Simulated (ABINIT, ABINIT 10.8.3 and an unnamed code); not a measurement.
# Excitons of CsSnI3 (Pm-3m): kernels and approximations

Aim: the absorption spectrum of CsSnI3 (Pm-3m) with electron-hole interaction, and what each part of the kernel does.

Program: ABINIT 10.8.3 and the unnamed code. Level of theory: PBE and many-body steps on it, plane waves. Results are calculated unless marked as measured.

### Step 1. The structure

The structure is cubic, space group Pm-3m (No. 221). Conventional cell: a = 6.286 Å, b = 6.286 Å, c = 6.286 Å, α = 90.00°, β = 90.00°, γ = 90.00°. Nearest to Cs lie 12 I at 4.45 Å. Nearest to Sn lie 6 I at 3.14 Å. Nearest to I lie 2 Sn at 3.14 Å and 4 Cs at 4.45 Å. Farther neighbours and most contacts between anions are not listed.

As a file:

```cif
data_structure
_symmetry_space_group_name_H-M 'P 1'
_symmetry_Int_Tables_number 1
_cell_length_a 6.2862
_cell_length_b 6.2862
_cell_length_c 6.2862
_cell_angle_alpha 90.000
_cell_angle_beta 90.000
_cell_angle_gamma 90.000
_cell_volume 248.41
loop_
_atom_site_label
_atom_site_type_symbol
_atom_site_fract_x
_atom_site_fract_y
_atom_site_fract_z
_atom_site_occupancy
Cs1 Cs 0.50000 0.50000 0.50000 1
Sn2 Sn 0.00000 0.00000 0.00000 1
I3 I 0.50000 0.00000 0.00000 1
I4 I 0.00000 0.00000 0.50000 1
I5 I 0.00000 0.50000 0.00000 1
```

The cell and positions are those that the Materials Project relaxed with its own functionals (PBE, PBE+U or r2SCAN), kept fixed. Spin-orbit coupling is left out unless a step names it.

### Step 2. Empty states on the mesh, 2×2×2 mesh, 302 bands

This step: ABINIT 10.8.3; DFT, PBE, plane waves, norm-conserving pseudopotentials.

The sums over transitions need many empty states on a uniform mesh; this step solves for them.

run.abi reads:

```
acell 3*1.0 Angstrom
rprim 
  6.286228000000 0.000000000000 0.000000000000
  0.000000000000 6.286228000000 0.000000000000
  0.000000000000 0.000000000000 6.286228000000
ntypat 3
znucl 55 50 53
natom 5
typat 1 2 3 3 3
xred 
  0.500000000000 0.500000000000 0.500000000000
  0.000000000000 0.000000000000 0.000000000000
  0.500000000000 0.000000000000 0.000000000000
  0.000000000000 0.000000000000 0.500000000000
  0.000000000000 0.500000000000 0.000000000000
pp_dirpath "pseudos"
pseudos "Cs.upf, Sn.upf, I.upf"
ecut 38
ngkpt 2 2 2
nshiftk 1
shiftk 0 0 0
kptopt 1
chksymbreak 0
iscf -2
irdden 1
istwfk *1
nband 302
nbdbuf 26
tolwfr 1e-09
nstep 60
prtvol 0
indata_prefix "in"
outdata_prefix "out"
tmpdata_prefix "tmp"
```

On the command line:

```console
$ OMP_NUM_THREADS=1 mpirun -n 8 abinit run.abi > log
```

Numbers of over 12 decimals in the logs are rounded to 6 here.

Log:

```text
.Version 10.8.3 of ABINIT. v10.8.2 released Aug 2026.

 Symmetries : space group Pm -3 m (#221); Bravais cP (primitive cubic)
[... echo of the input left out ...]
== DATASET  1 ==================================================================
-   mpi_nproc: 8, omp_nthreads: 1 (-1 if OMP is not activated)
-    --> not optimal distribution: autoparal keyword recommended in input file <--

--- !DatasetInfo
iteration_state: {dtset: 1, }
dimensions: {natom: 5, nkpt: 4, mband: 302, nsppol: 1, nspinor: 1, nspden: 1, mpw: 18805, }
cutoff_energies: {ecut:  38.0, pawecutdg:  -1.0, }
[...]
1.85817    1.87701    1.87701    1.87701    1.90465    1.90465    1.90465    1.90769
   1.90769    1.90972    1.90972    1.90973    1.91696    1.91696    1.91697    1.92167
   1.93123    1.93244    1.93250    1.93269    1.93306    1.93464
 prteigrs : prtvol=0 or 1, do not print more k-points.

== END DATASET(S) ==============================================================
================================================================================

 -outvars: echo values of variables after computation  --------
            nband         302
             nkpt           4
          spgroup         221
 [... the other variables as echoed above ...]

 Calculation completed.
```

Run time: 13 min. Hardware: 8 MPI ranks of AMD EPYC 7R43, shared host; peak memory 1.3 GiB.

Numbers from this step:

| Quantity | Value |
| --- | --- |
| gap | 0.4814 eV |
| k of the valence top | 0.5, 0.5, 0.5 |
| k of the conduction bottom | 0.5, 0.5, 0.5 |
| least direct gap | 0.4814 eV |
| k points computed | 4 |
| lowest point of the top converged band, above the valence top | 46.66 eV |

On this mesh the gap is 0.481 eV.

The density comes from a self-consistent run that is not shown.

### Step 3. Screening, 2×2×2 mesh, 276 bands, screening to 119.7 eV

The RPA dielectric matrix is built and inverted for each q.

This step: RPA screening on PBE, plane waves, norm-conserving pseudopotentials.

run.abi, as its differences from that of step 2:

```diff
@@ -23,10 +23,11 @@
 chksymbreak 0
-iscf -2
-irdden 1
 istwfk *1
-nband 302
-nbdbuf 26
-tolwfr 1e-09
-nstep 60
-prtvol 0
+occopt 1
+irdwfk 1
+optdriver 3
+nband 276
+ecuteps 4.4
+inclvkb 2
+awtr 1
+symchi 1
 indata_prefix "in"
```

Log:

```text
.Version 10.8.3 of ABINIT. v10.8.2 released Aug 2026.

 Symmetries : space group Pm -3 m (#221); Bravais cP (primitive cubic)
[... echo of the input left out ...]
== DATASET  1 ==================================================================
-   mpi_nproc: 8, omp_nthreads: 1 (-1 if OMP is not activated)

--- !DatasetInfo
iteration_state: {dtset: 1, }
dimensions: {natom: 5, nkpt: 4, mband: 276, nsppol: 1, nspinor: 1, nspden: 1, mpw: 18805, }
cutoff_energies: {ecut:  38.0, pawecutdg:  -1.0, }
[...]
--------------------------------------------------------------------------------
[... chi0 elements left out ...]
 For q-point:  0.000010 0.000020 0.000030
  dielectric constant = 108.2242
  dielectric constant without local fields = 133.7232

  Average fulfillment of the sum rule on Im[epsilon] for q-point    1 :     57.18  [%]
[... wings left out ...]
  q-point number  2        q = ( 0.500000, 0.000000, 0.000000) [r.l.u.]
--------------------------------------------------------------------------------
[... chi0 elements left out ...]
  Average fulfillment of the sum rule on Im[epsilon] for q-point    2 :     61.69  [%]

 [... 2 further q-points ...]
```

It took 6.4 min on 8 MPI ranks; peak memory 7 GiB.

Numbers from this step:

- ε∞ with local fields, on this mesh, along the program's q direction: 108.2
- the same without local fields: 133.7
- plasma frequency: 24.26 eV
- plane waves in the screening matrix: 739

Local fields lower ε∞ by 19 %. The value itself is an artefact of the mesh, where one narrow direct gap carries too much weight.

### Step 4. Self-energy, 2×2×2 mesh, 276 bands, screening to 119.7 eV

The self-energy is evaluated for the states that the input lists, and the levels follow from it, in one-shot runs by the linearised quasiparticle equation.

This step: G0W0 on PBE, plane waves, norm-conserving pseudopotentials.

run.abi, as its differences from that of step 3:

```diff
@@ -26,8 +26,17 @@
 irdwfk 1
-optdriver 3
+optdriver 4
 nband 276
+gwcalctyp 0
+ecutsigx 38
+symsigma 1
+nkptgw 2
+kptgw 
+  0.5000000000 0.5000000000 0.5000000000
+  0.0000000000 0.0000000000 0.0000000000
+bdgw 
+  50 56
+  51 56
 ecuteps 4.4
-inclvkb 2
-awtr 1
-symchi 1
+irdscr 1
+ppmodel 1
 indata_prefix "in"
```

Log:

```text
.Version 10.8.3 of ABINIT. v10.8.2 released Aug 2026.

 Symmetries : space group Pm -3 m (#221); Bravais cP (primitive cubic)
[... echo of the input left out ...]
== DATASET  1 ==================================================================
-   mpi_nproc: 8, omp_nthreads: 1 (-1 if OMP is not activated)

--- !DatasetInfo
iteration_state: {dtset: 1, }
dimensions: {natom: 5, nkpt: 4, mband: 276, nsppol: 1, nspinor: 1, nspden: 1, mpw: 18805, }
cutoff_energies: {ecut:  38.0, pawecutdg:  -1.0, }
[...]
Band     E0 <VxcDFT>   SigX SigC(E0)      Z dSigC/dE  Sig(E)    E-E0       E
[...]
55   6.866  -6.273  -2.799  -3.293   0.830  -0.205  -6.123   0.150   7.016
       56   6.866  -6.273  -2.799  -3.293   0.830  -0.205  -6.123   0.150   7.016

== END DATASET(S) ==============================================================
================================================================================

 -outvars: echo values of variables after computation  --------
           etotal      0.0000000000E+00
            nband         276
             nkpt           4
          spgroup         221
 [... the other variables as echoed above ...]

 Calculation completed.
```

Elapsed: 1.9 min, on 8 MPI ranks; peak memory 5.6 GiB; 15 min of CPU time.

Numbers from this step:

```
G0W0 gap on the points computed              : 0.9320 eV
starting gap on the mesh                     : 0.4814 eV
k of the valence top                         : 0.5, 0.5, 0.5
k of the conduction bottom                   : 0.5, 0.5, 0.5
least direct G0W0 gap on the computed points : 0.9320 eV
```

The gap on the mesh goes from 0.48 eV to 0.93 eV, a correction of +0.45 eV.

The gap opens by 0.451 eV; the next steps shift the empty bands rigidly by 0.451 eV.

### Step 5. Excitons

Light makes an electron and a hole together. The Bethe-Salpeter equation adds their screened attraction and their exchange, in a window of bands around the gap.

This step: Bethe-Salpeter equation on PBE with a scissors shift, plane waves, norm-conserving pseudopotentials.

run.abi, as its differences from that of step 4:

```diff
@@ -26,17 +26,17 @@
 irdwfk 1
-optdriver 4
-nband 276
-gwcalctyp 0
-ecutsigx 38
-symsigma 1
-nkptgw 2
-kptgw 
-  0.5000000000 0.5000000000 0.5000000000
-  0.0000000000 0.0000000000 0.0000000000
-bdgw 
-  50 56
-  51 56
-ecuteps 4.4
+optdriver 99
+bs_calctype 1
+mbpt_sciss 0.451 eV
+bs_loband 45
+nband 64
+bs_exchange_term 1
+bs_coulomb_term 11
+bs_coupling 0
+bs_algorithm 1
+bs_freq_mesh 0 7 0.05 eV
+zcut 0.15 eV
+ecuteps 4
+ecutwfn 19
+inclvkb 2
 irdscr 1
-ppmodel 1
 indata_prefix "in"
```

Log:

```text
.Version 10.8.3 of ABINIT. v10.8.2 released Aug 2026.

 Symmetries : space group Pm -3 m (#221); Bravais cP (primitive cubic)
[... echo of the input left out ...]
== DATASET  1 ==================================================================
-   mpi_nproc: 8, omp_nthreads: 1 (-1 if OMP is not activated)

--- !DatasetInfo
iteration_state: {dtset: 1, }
dimensions: {natom: 5, nkpt: 4, mband: 64, nsppol: 1, nspinor: 1, nspden: 1, mpw: 6704, }
cutoff_energies: {ecut:  19.0, pawecutdg:  -1.0, }
electrons: {nelect:   1.06000000E+02, charge:   0.00000000E+00, occopt:   1.00000000E+00, tsmear:   1.00000000E-02, }

 Exciton: Calculation of dielectric properties by solving the Bethe-Salpeter equation
 in frequency domain and reciprocal space on a transitions basis set.
 Based on a program developed by L. Reining, V. Olevano, F. Sottile,
 S. Albrecht, and G. Onida. Incorporated in ABINIT by M. Giantomassi.

.Using double precision arithmetic ; gwpc =  8

[... cell and pseudopotentials left out ...]
--------------------------------------------------------------------------------

 ==== K-mesh for the wavefunctions ====
 Number of points in the irreducible wedge :     4
[... list of points left out ...]
 Together with 48 symmetry operations and time-reversal symmetry
 yields     8 points in the full Brillouin Zone.

 ==== Q-mesh for the screening function ====
 Number of points in the irreducible wedge :     4
[... list of points left out ...]
 Together with 48 symmetry operations and time-reversal symmetry
 yields     8 points in the full Brillouin Zone.

 vcoul_init : cutoff-mode = AUXILIARY_FUNCTION
 q-points for optical limit:   1
     1)      0.000010    0.000020    0.000030
 setmesh: FFT mesh size selected  =    36x   36x   36
          total number of points  =        46656

 ==== Fundamental parameters for the solution of the Bethe-Salpeter equation: ====
 Algorithm: Direct diagonalization.
 Dimension of the v, W matrices,  npweps  = 619
 Cutoff for the wavefunctions,    npwwfn  = 6619
 Number of k-points in the IBZ,   nkibz   = 4
 Highest empty band included,     nband   = 64
 === Spin UP ===
 Number of resonant transitions          792
 Lowest occupied state                   45
 Highest occupied state                  53
 Lowest unoccupied state                 54
 Highest unoccupied state                64
 Minimum frequency [eV]           Emin    =   0.00
 Maximum frequency [eV]           Emax    =   7.00
 Frequency step [eV]              dE      =   0.05
 Lorentzian broadening [eV]       eta     =   0.15
 RPA L0 with KS energies and KS wavefunctions
 Scissors operator energy [eV] =          0.45
 Local fields effects (v term) included
 Excitonic effects (W term) included
 Full W_GG' included
 W is read from an external SCR file
 Resonant-only calculation (Hermitian case)

 Calculating epsilon_Macro(q-->0,w), along the following directions:
 q = (  1.890641  0.000000  0.000000) [r.l.u.]
 q = (  0.000000  1.890641  0.000000) [r.l.u.]
 q = (  0.000000  0.000000  1.890641) [r.l.u.]
 q = (  1.890641  0.000000  0.000000) [r.l.u.]
 q = (  0.000000  1.890641  0.000000) [r.l.u.]
 q = (  0.000000  0.000000  1.890641) [r.l.u.]
 Number of electrons calculated from density =  105.0144; Expected =  106.0000
 average of density, n =  0.062644
 r_s =    1.5620
 omega_plasma =   24.1433 [eV]

. Writing resonant excitonic Hamiltonian on file out_BSR; file size=   0.00 [Gb].
 Direct diagonalization of the resonant excitonic Hamiltonian, Matrix size= 792
. Using LAPACK sequential version.
 Excitonic eigenvalues in eV up to n=   32
   0.83741   0.83747   0.83753   1.90350   1.90352   1.90355   2.05975   2.05976
   2.05998   2.34156   2.34179   2.34182   2.34867   2.34870   2.34878   2.42873
   2.42877   2.43228   2.91953   2.91961   2.91972   2.92382   2.92399   2.92400
   2.92857   2.92863   2.92877   3.16742   3.16747   3.16748   3.20775   3.20779

 First excitonic eigenvalue=    0.84 [eV]
 Last  excitonic eigenvalue=   10.92 [eV]

 GW  direct gap       0.93  0.00 [eV]
 EXC direct gap       0.84  0.00 [eV]
 EXC binding energy   0.09  0.00 [eV]

 Excitonic eigenvalues up to the GW energy gap [eV]
  1 (  0.84  0.00)
  2 (  0.84  0.00)
  3 (  0.84  0.00)

 Macroscopic dielectric function:
 omega [eV] <KS_RPA_nlf>  <GW_RPA_nlf>  <BSE>
   0.0000 122.8472   0.0000  72.3992   0.0000  90.7283   0.0000
   0.0500 123.5344   6.4498  72.5529   1.0260  90.9810   1.7360
   0.1000 125.6005  13.5427  73.0181   2.0844  91.7469   3.5400
   0.1500 129.0334  22.0584  73.8068   3.2101  93.0493   5.4862
   0.2000 133.7030  33.0845  74.9400   4.4437  94.9285   7.6632
   0.2500 139.0792  48.2440  76.4488   5.8346  97.4433  10.1837
   0.3000 143.5040  69.8931  78.3755   7.4469 100.6739  13.1993
   0.3500 142.5345 100.6773  80.7758   9.3665 104.7228  16.9237
   0.4000 126.5955 140.1502  83.7212  11.7133 109.7143  21.6686
   0.4500  84.1826 175.5399  87.3000  14.6592 115.7822  27.9053

 Writing KS-RPA macroscopic dielectric function without local fields to file: out_RPA_NLF_MDF
 Writing GW-RPA macroscopic dielectric function without local fields to file: out_GW_NLF_MDF
 Writing EXC Macroscopic dielectric function to file: out_EXC_MDF

== END DATASET(S) ==============================================================
================================================================================

 -outvars: echo values of variables after computation  --------
           etotal      0.0000000000E+00
            nband          64
             nkpt           4
          spgroup         221
 [... the other variables as echoed above ...]

 Calculation completed.
```

Elapsed: 75 s, on 8 MPI ranks; peak memory 2 GiB; 9.9 min of CPU time.

Numbers from this step:

| Quantity | Value |
| --- | --- |
| direct gap of the transition levels | 0.9320 eV |
| transitions in the window | 792 |
| first strong exciton (over a fiftieth of the strongest listed) | 0.8374 eV |
| lowest state | 0.8374 eV |
| binding of the lowest state below the direct gap | 0.09459 eV |
| Coulomb term of one mesh cell | 0.03006 eV |

The lowest state lies at 0.837 eV, 0.095 eV under the direct gap.

Lines within 3 meV are set at the lowest of them, and the highest group, which the list may cut short, is left out. Exciton lines, with heights relative to the strongest:

```
position (eV)  lines merged  oscillator strength, relative
        0.837             3                            100
        1.903             3                             11
        2.060             3                            0.0
        2.342             3                            0.0
        2.349             3                            2.3
```

The ε₂ has structure finer than the step of the table below, so its rows give means over 0.25 eV, whole bins alone (the curve runs from 0 to 6.95 eV). Peaks (eV: height): BSE 0.850: 234; no electron-hole interaction 0.950: 185, 2.050: 51.5; Kohn-Sham, no shift 0.500: 181, 1.600: 51.0.

Mean over the three Cartesian directions of q; broadening 0.15 eV; transition window only. Limits: finite bands, cutoff and mesh; no spin-orbit coupling; coarse k mesh. Table of ε₂ by photon energy; means over each step:

```
photon energy (eV)   BSE  no electron-hole interaction  Kohn-Sham, no shift
              0.25  10.8                          6.12                 56.3
              0.50  40.9                          20.1                  149
              0.75   167                          84.7                 49.6
              1.00   120                           141                 16.4
              1.25  30.4                          39.3                 13.7
              1.50  14.8                          15.8                 34.4
              1.75  20.3                          16.0                 32.4
              2.00  22.9                          40.4                 12.7
              2.25  11.2                          26.6                 8.90
              2.50  7.78                          11.8                 16.6
              2.75  9.40                          9.56                 25.3
              3.00  11.9                          20.0                 13.5
              3.25  4.44                          23.4                 13.3
              3.50  3.24                          13.4                 5.35
              3.75  2.66                          12.0                 2.49
              4.00  1.50                          4.57                 2.13
              4.25  1.06                          2.37                 2.76
              4.50  1.37                          2.31                 1.72
              4.75  2.51                          2.78                 1.13
              5.00  1.55                          1.58                0.934
              5.25  1.06                          1.12                 1.42
              5.50  1.03                          1.01                 2.52
              5.75  2.19                          1.67                 3.80
              6.00  3.71                          2.76                 3.87
              6.25  4.25                          3.91                 4.20
              6.50  3.25                          4.16                 3.75
              6.75  3.17                          3.88                 5.18
```

(Continued in part 2 of 2.)

[Paths, hosts, dates, memory and timing lines, banners, echoed tables and standing remarks are left out of the program output.]

[Logs are printed without paths, hosts, clocks, repeated set-up lines and the standing remarks that a program may print on its own settings, such as how far it seeks lower states.]

[Runs of the session that timed out or met a known fault of the program may be left out.]

[Hosts, paths, dates, database ids (printed as entryN), source tags and the programs' standing remarks are cut or masked in the printed files.]

[G0W0 gaps are taken among the corrected bands and points alone; a level outside them can change the order at an edge.]

[Where the unnamed code stands beside ABINIT at settings called matched, ABINIT's density can come from a denser mesh and the files from another edition; pairs whose starting gaps differed by over 0.03 eV were left out, so agreement reads better than it is.]
